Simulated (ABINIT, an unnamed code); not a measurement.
## BaF2 (Frankdicksonite): G0W0 with ABINIT, start to end

Wanted: ground state, empty states, screening and self-energy for BaF2 (Frankdicksonite).

Method: LDA and many-body steps on it, plane waves, in ABINIT 10.8.3.

### 1. Set-up

It takes space group Fm-3m (No. 225, cubic). The conventional cell has a = 6.200 Å, b = 6.200 Å, c = 6.200 Å, α = 90.00°, β = 90.00°, γ = 90.00°. Nearest to Ba lie 8 F at 2.68 Å. Nearest to F lie 4 Ba at 2.68 Å. Farther neighbours and most contacts between anions are not listed.

The cell and positions come from the Crystallography Open Database and are kept as given unless a step says otherwise. Spin-orbit coupling is left out unless a step names it.

### 2. Ground state

This step: ABINIT 10.8.3; DFT, LDA, plane waves, norm-conserving pseudopotentials.

The ground-state density comes first.

The input, run.abi:

```
acell 3*1.0 Angstrom
rprim 
  0.000000000000 3.100050000000 3.100050000000
  3.100050000000 0.000000000000 3.100050000000
  3.100050000000 3.100050000000 0.000000000000
ntypat 2
znucl 56 9
natom 3
typat 1 2 2
xred 
  0.000000000000 0.000000000000 0.000000000000
  0.250000000000 0.250000000000 0.250000000000
  0.750000000000 0.750000000000 0.750000000000
pp_dirpath "pseudos"
pseudos "Ba.upf, F.upf"
ecut 36
ngkpt 6 6 6
nshiftk 1
shiftk 0 0 0
kptopt 1
chksymbreak 0
nband 17
occopt 1
tolvrs 1e-10
nstep 60
prtwf 0
optforces 0
optstress 0
indata_prefix "in"
outdata_prefix "out"
tmpdata_prefix "tmp"
```

Run with:

```sh
$ OMP_NUM_THREADS=1 mpirun -n 4 abinit run.abi > log
```

Numbers of over 12 decimals in the logs are rounded to 6 here.

The log of the run:

```text
.Version 10.8.3 of ABINIT. v10.8.2 released Aug 2026.

 Symmetries : space group Fm -3 m (#225); Bravais cF (face-center cubic)
================================================================================
 Values of the parameters that define the memory need of the present run
     intxc =       0    ionmov =       0      iscf =       7    lmnmax =       6
     lnmax =       6     mgfft =      48  mpssoang =       3    mqgrid =    3001
     natom =       3  nloc_mem =       1    nspden =       1   nspinor =       1
    nsppol =       1      nsym =      48    n1xccc =    2501    ntypat =       2
    occopt =       1   xclevel =       1
-    mband =          17        mffmem =           1         mkmem =           4
       mpw =        4168          nfft =      110592          nkpt =          16
================================================================================
  Rough estimation (10% accuracy) of disk space for files :
================================================================================

--------------------------------------------------------------------------------
------------- Echo of variables that govern the present computation ------------
--------------------------------------------------------------------------------
 -outvars: echo values of preprocessed input variables --------
            acell      1.8897261259E+00  1.8897261259E+00  1.8897261259E+00 Bohr

      chksymbreak           0
             ecut      3.60000000E+01 Hartree
-          fftalg         312

              ixc       -1012
              kpt      0.00000000E+00  0.00000000E+00  0.00000000E+00
                       1.66666667E-01  0.00000000E+00  0.00000000E+00
                       3.33333333E-01  0.00000000E+00  0.00000000E+00
                       5.00000000E-01  0.00000000E+00  0.00000000E+00
                       1.66666667E-01  1.66666667E-01  0.00000000E+00
                       3.33333333E-01  1.66666667E-01  0.00000000E+00
                       5.00000000E-01  1.66666667E-01  0.00000000E+00
                      -3.33333333E-01  1.66666667E-01  0.00000000E+00
                      -1.66666667E-01  1.66666667E-01  0.00000000E+00
   [... 5 further rows ...]
                      -3.33333333E-01  3.33333333E-01  1.66666667E-01
                      -3.33333333E-01  5.00000000E-01  1.66666667E-01
         kptrlatt        6    0    0      0    6    0      0    0    6
          kptrlen      4.97088612E+01
P           mkmem           4
            natom           3
            nband          17
            ngfft          48      48      48
             nkpt          16
            nstep          60
             nsym          48
           ntypat           2
              occ      2.000000  2.000000  2.000000  2.000000  2.000000  2.000000
                       2.000000  2.000000  2.000000  2.000000  2.000000  2.000000
                       0.000000  0.000000  0.000000  0.000000  0.000000
        optforces           0
        optstress           0
            prtwf           0
            rprim      0.0000000000E+00  3.1000500000E+00  3.1000500000E+00
[...]
spgroup         225

           tolvrs      1.00000000E-10

             xred      0.0000000000E+00  0.0000000000E+00  0.0000000000E+00
[...]
znucl       56.00000    9.00000

================================================================================

 chkinp: Checking input parameters for consistency.

================================================================================
== DATASET  1 ==================================================================
-   mpi_nproc: 4, omp_nthreads: 1 (-1 if OMP is not activated)

--- !DatasetInfo
iteration_state: {dtset: 1, }
dimensions: {natom: 3, nkpt: 16, mband: 17, nsppol: 1, nspinor: 1, nspden: 1, mpw: 4168, }
cutoff_energies: {ecut:  36.0, pawecutdg:  -1.0, }
electrons: {nelect:   2.40000000E+01, charge:   0.00000000E+00, occopt:   1.00000000E+00, tsmear:   1.00000000E-02, }

 Real(R)+Recip(G) space primitive vectors, cartesian coordinates (Bohr,Bohr^-1):
 R(1)=  0.0000000  5.8582455  5.8582455  G(1)= -0.0853498  0.0853498  0.0853498
 R(2)=  5.8582455  0.0000000  5.8582455  G(2)=  0.0853498 -0.0853498  0.0853498
 R(3)=  5.8582455  5.8582455  0.0000000  G(3)=  0.0853498  0.0853498 -0.0853498
 Unit cell volume ucvol=  4.0209872E+02 bohr^3
 Angles (23,13,12)=  6.00000000E+01  6.00000000E+01  6.00000000E+01 degrees

 getcut: wavevector=  0.0000  0.0000  0.0000  ngfft=  48  48  48
         ecut(hartree)=     36.000   => boxcut(ratio)=   2.14507

--- Pseudopotential description ------------------------------------------------
- Ba Generated using ONCVPSP code by D. R. Hamann
- 56.00000  10.00000  180309                  znucl, zion, pspdat
12 -1012 2 -1 1912                            pspcod,pspxc,lmax,lloc,mmax
     nproj     2     2     2
  pspatm : epsatm=   25.95172157
         --- l  ekb(1:nproj) -->
[...]
pspatm: atomic psp has been read  and splines computed

- F Generated using ONCVPSP code by D. R. Hamann
-  9.00000   7.00000  201202                  znucl, zion, pspdat
12 -1012 2 -1 824                             pspcod,pspxc,lmax,lloc,mmax
     nproj     2     2     1
  pspatm : epsatm=    4.94580260
         --- l  ekb(1:nproj) -->
[...]
2   -2.364936
 pspatm: atomic psp has been read  and splines computed

   8.60239842E+02                                ecore*ucvol(ha*bohr**3)
--------------------------------------------------------------------------------

_setup2: Arith. and geom. avg. npw (full set) are    4149.477    4149.461

================================================================================

--- !BeginCycle
iteration_state: {dtset: 1, }
solver: {iscf: 7, nstep: 60, nline: 4, wfoptalg: 0, }
tolerances: {tolvrs: 1.00E-10, }

     iter   Etot(hartree)      deltaE(h)  residm     vres2
 ETOT  1  -77.406965335398    -7.741E+01 7.960E-02 5.444E+02
 ETOT  2  -77.400123162225     6.842E-03 1.968E-03 6.450E+02
 ETOT  3  -77.577510762581    -1.774E-01 2.547E-03 1.848E+01
 ETOT  4  -77.581371114101    -3.860E-03 3.836E-04 1.155E-01
 ETOT  5  -77.581394512666    -2.340E-05 9.348E-04 5.498E-03
 ETOT  6  -77.581394658375    -1.457E-07 1.279E-03 3.711E-04
 ETOT  7  -77.581394666616    -8.241E-09 4.928E-04 4.427E-06
 ETOT  8  -77.581394667941    -1.325E-09 5.293E-04 1.551E-07
 ETOT  9  -77.581394667944    -2.800E-12 1.104E-04 1.820E-08
 ETOT 10  -77.581394667947    -2.657E-12 1.110E-04 1.494E-11

 At SCF step   10       vres2   =  1.49E-11 < tolvrs=  1.00E-10 =>converged.

--- !ResultsGS
iteration_state: {dtset: 1, }
comment   : Summary of ground state results
lattice_vectors:
- [  0.0000000,   5.8582455,   5.8582455, ]
- [  5.8582455,   0.0000000,   5.8582455, ]
- [  5.8582455,   5.8582455,   0.0000000, ]
lattice_lengths: [   8.28481,    8.28481,    8.28481, ]
lattice_angles: [ 60.000,  60.000,  60.000, ] # degrees, (23, 13, 12)
lattice_volume:   4.0209872E+02
convergence: {deltae: -2.657E-12, res2:  1.494E-11, residm:  1.110E-04, diffor:  0.000E+00, }
etotal    :  -7.75813947E+01
entropy   :   0.00000000E+00
fermie    :   1.26191632E-02
cartesian_stress_tensor: null
pressure_GPa: null
xred      :
- [  0.0000E+00,   0.0000E+00,   0.0000E+00, Ba]
- [  2.5000E-01,   2.5000E-01,   2.5000E-01,  F]
- [  7.5000E-01,   7.5000E-01,   7.5000E-01,  F]
cartesian_forces: null
force_length_stats: {min: null, max: null, mean: null, }

 Integrated electronic density in atomic spheres:
 ------------------------------------------------
 Atom  Sphere_radius  Integrated_density
[...]
2        2.00000          7.00336161
    3        2.00000          7.00336161
================================================================================

 ----iterations are completed or convergence reached----

 Mean square residual over all n,k,spin=   49.968E-08; max=  11.097E-05
 reduced coordinates (array xred) for    3 atoms
       0.000000000000      0.000000000000      0.000000000000
       0.250000000000      0.250000000000      0.250000000000
       0.750000000000      0.750000000000      0.750000000000
 rms dE/dt=  0.0000E+00; max dE/dt=  0.0000E+00; dE/dt below (all hartree)
    1       0.000000000000      0.000000000000      0.000000000000
    2       0.000000000000      0.000000000000      0.000000000000
    3       0.000000000000      0.000000000000      0.000000000000

 cartesian coordinates (angstrom) at end:
    1      0.000000     0.000000     0.000000
    2      1.550025     1.550025     1.550025
    3      4.650075     4.650075     4.650075
 length scales=  1.889726125908  1.889726125908  1.889726125908 bohr
              =  1.000000000000  1.000000000000  1.000000000000 angstroms
 prteigrs : about to open file out_EIG
 Fermi (or HOMO) energy (hartree) =   0.01262   Average Vxc (hartree)=  -0.34980
 Eigenvalues (hartree) for nkpt=  16  k points:
 kpt#   1, nband= 17, wtk=  0.00463, kpt=  0.0000  0.0000  0.0000 (reduced coord)
  -0.83053   -0.66507   -0.66420   -0.27156   -0.27156   -0.27156   -0.04290   -0.04290
  -0.04290    0.00987    0.00987    0.00987    0.24970    0.34961    0.34961    0.43126
   0.43126
 prteigrs : prtvol=0 or 1, do not print more k-points.

--- !EnergyTerms
iteration_state     : {dtset: 1, }
comment             : Components of total free energy in Hartree
kinetic             :  3.87808713333985E+01
hartree             :  2.07850483200106E+01
xc                  : -1.75220130689919E+01
Ewald energy        : -5.28801067633084E+01
psp_core            :  2.13937472149327E+00
local_psp           : -6.69855380113335E+01
non_local_psp       : -1.89903119921502E+00
total_energy        : -7.75813946679465E+01
total_energy_eV     : -2.11109729581138E+03
band_energy         : -6.10544920758584E+00

== END DATASET(S) ==============================================================
================================================================================

 -outvars: echo values of variables after computation  --------
           etotal     -7.7581394668E+01
            nband          17
             nkpt          16
          spgroup         225
 [... the other variables as echoed above ...]

 Calculation completed.
```

Wall time 9.9 s (4 MPI ranks of Arm Neoverse V2, shared host); peak memory 0.32 GiB.

This step gave:

```
total energy               : -2111.0973 eV
gap                        : 6.451 eV
k of the valence top       : -0.1667, 0.1667, 0
k of the conduction bottom : 0, 0, 0
least direct gap           : 6.526 eV
```

The gap is indirect, with the least direct gap 0.07 eV higher.

(Part 1 of 3 ends here.)

[Paths, hosts, dates, memory and timing lines, banners, echoed tables and standing remarks are left out of the program output.]

[Logs are printed without paths, hosts, clocks, repeated set-up lines and the standing remarks that a program may print on its own settings, such as how far it seeks lower states.]

[Runs of the session that timed out or met a known fault of the program may be left out.]

[Hosts, paths, dates, database ids (printed as entryN), source tags and the programs' standing remarks are cut or masked in the printed files.]

[G0W0 gaps are taken among the corrected bands and points alone; a level outside them can change the order at an edge.]

[Where the unnamed code stands beside ABINIT at settings called matched, ABINIT's density can come from a denser mesh and the files from another edition; pairs whose starting gaps differed by over 0.03 eV were left out, so agreement reads better than it is.]
